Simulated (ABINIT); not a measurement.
# Quasiparticle gap of KI (Pm-3m) in ABINIT

Aim: the G0W0 gap of KI (Pm-3m) on LDA, step by step.

Method: LDA and many-body steps on it, plane waves, in ABINIT 10.8.3.

## 1. The structure

It takes space group Pm-3m (No. 221, cubic). Conventional cell: a = 4.291 Å, b = 4.291 Å, c = 4.291 Å, α = 90.00°, β = 90.00°, γ = 90.00°. K has 8 I at 3.72 Å nearest. Nearest to I lie 8 K at 3.72 Å. Farther neighbours and most contacts between anions are not listed.

The cell and positions are those that the Materials Project relaxed with its own functionals (PBE, PBE+U or r2SCAN), kept fixed. This is not the form that KI usually takes at ambient conditions. Spin-orbit coupling is left out unless a step names it.

## 2. Ground state

This step: ABINIT 10.8.3; DFT, LDA, plane waves, norm-conserving pseudopotentials.

The ground-state density comes first.

The input, run.abi:

```
acell 3*1.0 Angstrom
rprim 
  4.291196660000 0.000000000000 0.000000000000
  0.000000000000 4.291196660000 0.000000000000
  0.000000000000 0.000000000000 4.291196660000
ntypat 2
znucl 19 53
natom 2
typat 1 2
xred 
  0.000000000000 0.000000000000 0.000000000000
  0.500000000000 0.500000000000 0.500000000000
pp_dirpath "pseudos"
pseudos "K.upf, I.upf"
ecut 32
ngkpt 6 6 6
nshiftk 1
shiftk 0 0 0
kptopt 1
chksymbreak 0
nband 13
occopt 1
tolvrs 1e-10
nstep 60
prtwf 0
optforces 0
optstress 0
indata_prefix "in"
outdata_prefix "out"
tmpdata_prefix "tmp"
```

Run with:

```bash
> OMP_NUM_THREADS=1 mpirun -n 4 abinit run.abi > log
```

Numbers of over 12 decimals in the logs are rounded to 6 here.

Log:

```text
.Version 10.8.3 of ABINIT. v10.8.2 released Aug 2026.

 Symmetries : space group Pm -3 m (#221); Bravais cP (primitive cubic)
================================================================================
 Values of the parameters that define the memory need of the present run
     intxc =       0    ionmov =       0      iscf =       7    lmnmax =       6
     lnmax =       6     mgfft =      45  mpssoang =       3    mqgrid =    3001
     natom =       2  nloc_mem =       1    nspden =       1   nspinor =       1
    nsppol =       1      nsym =      48    n1xccc =    2501    ntypat =       2
    occopt =       1   xclevel =       1
-    mband =          13        mffmem =           1         mkmem =           5
       mpw =        4633          nfft =       91125          nkpt =          20
================================================================================
  Rough estimation (10% accuracy) of disk space for files :
================================================================================

--------------------------------------------------------------------------------
------------- Echo of variables that govern the present computation ------------
--------------------------------------------------------------------------------
 -outvars: echo values of preprocessed input variables --------
            acell      1.8897261259E+00  1.8897261259E+00  1.8897261259E+00 Bohr

      chksymbreak           0
             ecut      3.20000000E+01 Hartree
-          fftalg         312

              ixc       -1012
              kpt      0.00000000E+00  0.00000000E+00  0.00000000E+00
                       1.66666667E-01  0.00000000E+00  0.00000000E+00
                       3.33333333E-01  0.00000000E+00  0.00000000E+00
                       5.00000000E-01  0.00000000E+00  0.00000000E+00
                       1.66666667E-01  1.66666667E-01  0.00000000E+00
                       3.33333333E-01  1.66666667E-01  0.00000000E+00
                       5.00000000E-01  1.66666667E-01  0.00000000E+00
                       3.33333333E-01  3.33333333E-01  0.00000000E+00
                       5.00000000E-01  3.33333333E-01  0.00000000E+00
   [... 9 further rows ...]
                       5.00000000E-01  5.00000000E-01  3.33333333E-01
                       5.00000000E-01  5.00000000E-01  5.00000000E-01
         kptrlatt        6    0    0      0    6    0      0    0    6
          kptrlen      4.86551186E+01
P           mkmem           5
            natom           2
            nband          13
            ngfft          45      45      45
             nkpt          20
            nstep          60
             nsym          48
           ntypat           2
              occ      2.000000  2.000000  2.000000  2.000000  2.000000  2.000000
                       2.000000  2.000000  0.000000  0.000000  0.000000  0.000000
                       0.000000
        optforces           0
        optstress           0
            prtwf           0
            rprim      4.2911966600E+00  0.0000000000E+00  0.0000000000E+00
[...]
spgroup         221

           tolvrs      1.00000000E-10

             xred      0.0000000000E+00  0.0000000000E+00  0.0000000000E+00
[...]
znucl       19.00000   53.00000

================================================================================

 chkinp: Checking input parameters for consistency.

================================================================================
== DATASET  1 ==================================================================
-   mpi_nproc: 4, omp_nthreads: 1 (-1 if OMP is not activated)

--- !DatasetInfo
iteration_state: {dtset: 1, }
dimensions: {natom: 2, nkpt: 20, mband: 13, nsppol: 1, nspinor: 1, nspden: 1, mpw: 4633, }
cutoff_energies: {ecut:  32.0, pawecutdg:  -1.0, }
electrons: {nelect:   1.60000000E+01, charge:   0.00000000E+00, occopt:   1.00000000E+00, tsmear:   1.00000000E-02, }

 Real(R)+Recip(G) space primitive vectors, cartesian coordinates (Bohr,Bohr^-1):
 R(1)=  8.1091864  0.0000000  0.0000000  G(1)=  0.1233169  0.0000000  0.0000000
 R(2)=  0.0000000  8.1091864  0.0000000  G(2)=  0.0000000  0.1233169  0.0000000
 R(3)=  0.0000000  0.0000000  8.1091864  G(3)=  0.0000000  0.0000000  0.1233169
 Unit cell volume ucvol=  5.3325122E+02 bohr^3
 Angles (23,13,12)=  9.00000000E+01  9.00000000E+01  9.00000000E+01 degrees

 getcut: wavevector=  0.0000  0.0000  0.0000  ngfft=  45  45  45
         ecut(hartree)=     32.000   => boxcut(ratio)=   2.13076

--- Pseudopotential description ------------------------------------------------
- K Generated using ONCVPSP code by D. R. Hamann
- 19.00000   9.00000  180309                  znucl, zion, pspdat
12 -1012 2 -1 2170                            pspcod,pspxc,lmax,lloc,mmax
     nproj     2     2     2
  pspatm : epsatm=    8.21740868
         --- l  ekb(1:nproj) -->
[...]
pspatm: atomic psp has been read  and splines computed

- I Generated using ONCVPSP code by D. R. Hamann
- 53.00000   7.00000  180309                  znucl, zion, pspdat
12 -1012 2 -1 1182                            pspcod,pspxc,lmax,lloc,mmax
     nproj     2     2     2
  pspatm : epsatm=   17.18700033
         --- l  ekb(1:nproj) -->
[...]
2    4.094654    0.714134
 pspatm: atomic psp has been read  and splines computed

   4.06470544E+02                                ecore*ucvol(ha*bohr**3)
--------------------------------------------------------------------------------

_setup2: Arith. and geom. avg. npw (full set) are    4611.162    4611.150

================================================================================

--- !BeginCycle
iteration_state: {dtset: 1, }
solver: {iscf: 7, nstep: 60, nline: 4, wfoptalg: 0, }
tolerances: {tolvrs: 1.00E-10, }

     iter   Etot(hartree)      deltaE(h)  residm     vres2
 ETOT  1  -43.024392474786    -4.302E+01 2.953E-02 4.489E+01
 ETOT  2  -43.040576178116    -1.618E-02 6.782E-03 2.387E+00
 ETOT  3  -43.040683399654    -1.072E-04 2.536E-03 1.878E-01
 ETOT  4  -43.040690849168    -7.450E-06 9.200E-04 1.192E-02
 ETOT  5  -43.040691505800    -6.566E-07 1.077E-03 2.637E-04
 ETOT  6  -43.040691536720    -3.092E-08 3.488E-04 3.639E-06
 ETOT  7  -43.040691536910    -1.908E-10 5.752E-04 5.497E-08
 ETOT  8  -43.040691536916    -6.082E-12 2.284E-04 2.014E-09
 ETOT  9  -43.040691536917    -9.805E-13 4.090E-04 5.708E-11

 At SCF step    9       vres2   =  5.71E-11 < tolvrs=  1.00E-10 =>converged.

--- !ResultsGS
iteration_state: {dtset: 1, }
comment   : Summary of ground state results
lattice_vectors:
- [  8.1091864,   0.0000000,   0.0000000, ]
- [  0.0000000,   8.1091864,   0.0000000, ]
- [  0.0000000,   0.0000000,   8.1091864, ]
lattice_lengths: [   8.10919,    8.10919,    8.10919, ]
lattice_angles: [ 90.000,  90.000,  90.000, ] # degrees, (23, 13, 12)
lattice_volume:   5.3325122E+02
convergence: {deltae: -9.805E-13, res2:  5.708E-11, residm:  4.090E-04, diffor:  0.000E+00, }
etotal    :  -4.30406915E+01
entropy   :   0.00000000E+00
fermie    :   4.82484516E-02
cartesian_stress_tensor: null
pressure_GPa: null
xred      :
- [  0.0000E+00,   0.0000E+00,   0.0000E+00,  K]
- [  5.0000E-01,   5.0000E-01,   5.0000E-01,  I]
cartesian_forces: null
force_length_stats: {min: null, max: null, mean: null, }

 Integrated electronic density in atomic spheres:
 ------------------------------------------------
 Atom  Sphere_radius  Integrated_density
    1        2.00000          6.90475493
    2        2.00000          2.94560272
================================================================================

 ----iterations are completed or convergence reached----

 Mean square residual over all n,k,spin=   53.228E-07; max=  40.904E-05
 reduced coordinates (array xred) for    2 atoms
       0.000000000000      0.000000000000      0.000000000000
       0.500000000000      0.500000000000      0.500000000000
 rms dE/dt=  0.0000E+00; max dE/dt=  0.0000E+00; dE/dt below (all hartree)
    1       0.000000000000      0.000000000000      0.000000000000
    2       0.000000000000      0.000000000000      0.000000000000

 cartesian coordinates (angstrom) at end:
    1      0.000000     0.000000     0.000000
    2      2.145598     2.145598     2.145598
 length scales=  1.889726125908  1.889726125908  1.889726125908 bohr
              =  1.000000000000  1.000000000000  1.000000000000 angstroms
 prteigrs : about to open file out_EIG
 Fermi (or HOMO) energy (hartree) =   0.04825   Average Vxc (hartree)=  -0.30093
 Eigenvalues (hartree) for nkpt=  20  k points:
 kpt#   1, nband= 13, wtk=  0.00463, kpt=  0.0000  0.0000  0.0000 (reduced coord)
  -1.01904   -0.41802   -0.41802   -0.41802   -0.36608    0.03471    0.03471    0.03471
   0.15790    0.21593    0.21593    0.35111    0.35111
 prteigrs : prtvol=0 or 1, do not print more k-points.

--- !EnergyTerms
iteration_state     : {dtset: 1, }
comment             : Components of total free energy in Hartree
kinetic             :  1.34097674024353E+01
hartree             :  8.49133841721117E+00
xc                  : -1.02034606461527E+01
Ewald energy        : -2.89728573910438E+01
psp_core            :  7.62249630349813E-01
local_psp           : -3.28389871926396E+01
non_local_psp       :  6.31125824292236E+00
total_energy        : -4.30406915369174E+01
total_energy_eV     : -1.17119688170519E+03
band_energy         : -5.22618761121247E+00

== END DATASET(S) ==============================================================
================================================================================

 -outvars: echo values of variables after computation  --------
           etotal     -4.3040691537E+01
            nband          13
             nkpt          20
          spgroup         221
 [... the other variables as echoed above ...]

 Calculation completed.
```

Elapsed: 19 s, on 4 MPI ranks of Arm Neoverse N1, shared host; peak memory 0.32 GiB; 74 s of CPU time.

This step gave:

```
total energy               : -1171.1969 eV
gap                        : 2.984 eV
k of the valence top       : 0.5, 0.5, 0
k of the conduction bottom : 0, 0, 0
least direct gap           : 3.352 eV
```

The gap is indirect, with the least direct gap 0.37 eV higher.

[end of part 1 of 3]

[Paths, hosts, dates, memory and timing lines, banners, echoed tables and standing remarks are left out of the program output.]

[Logs are printed without paths, hosts, clocks, repeated set-up lines and the standing remarks that a program may print on its own settings, such as how far it seeks lower states.]

[Runs of the session that timed out or met a known fault of the program may be left out.]

[Hosts, paths, dates, database ids (printed as entryN), source tags and the programs' standing remarks are cut or masked in the printed files.]

[G0W0 gaps are taken among the corrected bands and points alone; a level outside them can change the order at an edge.]

[Where the unnamed code stands beside ABINIT at settings called matched, ABINIT's density can come from a denser mesh and the files from another edition; pairs whose starting gaps differed by over 0.03 eV were left out, so agreement reads better than it is.]
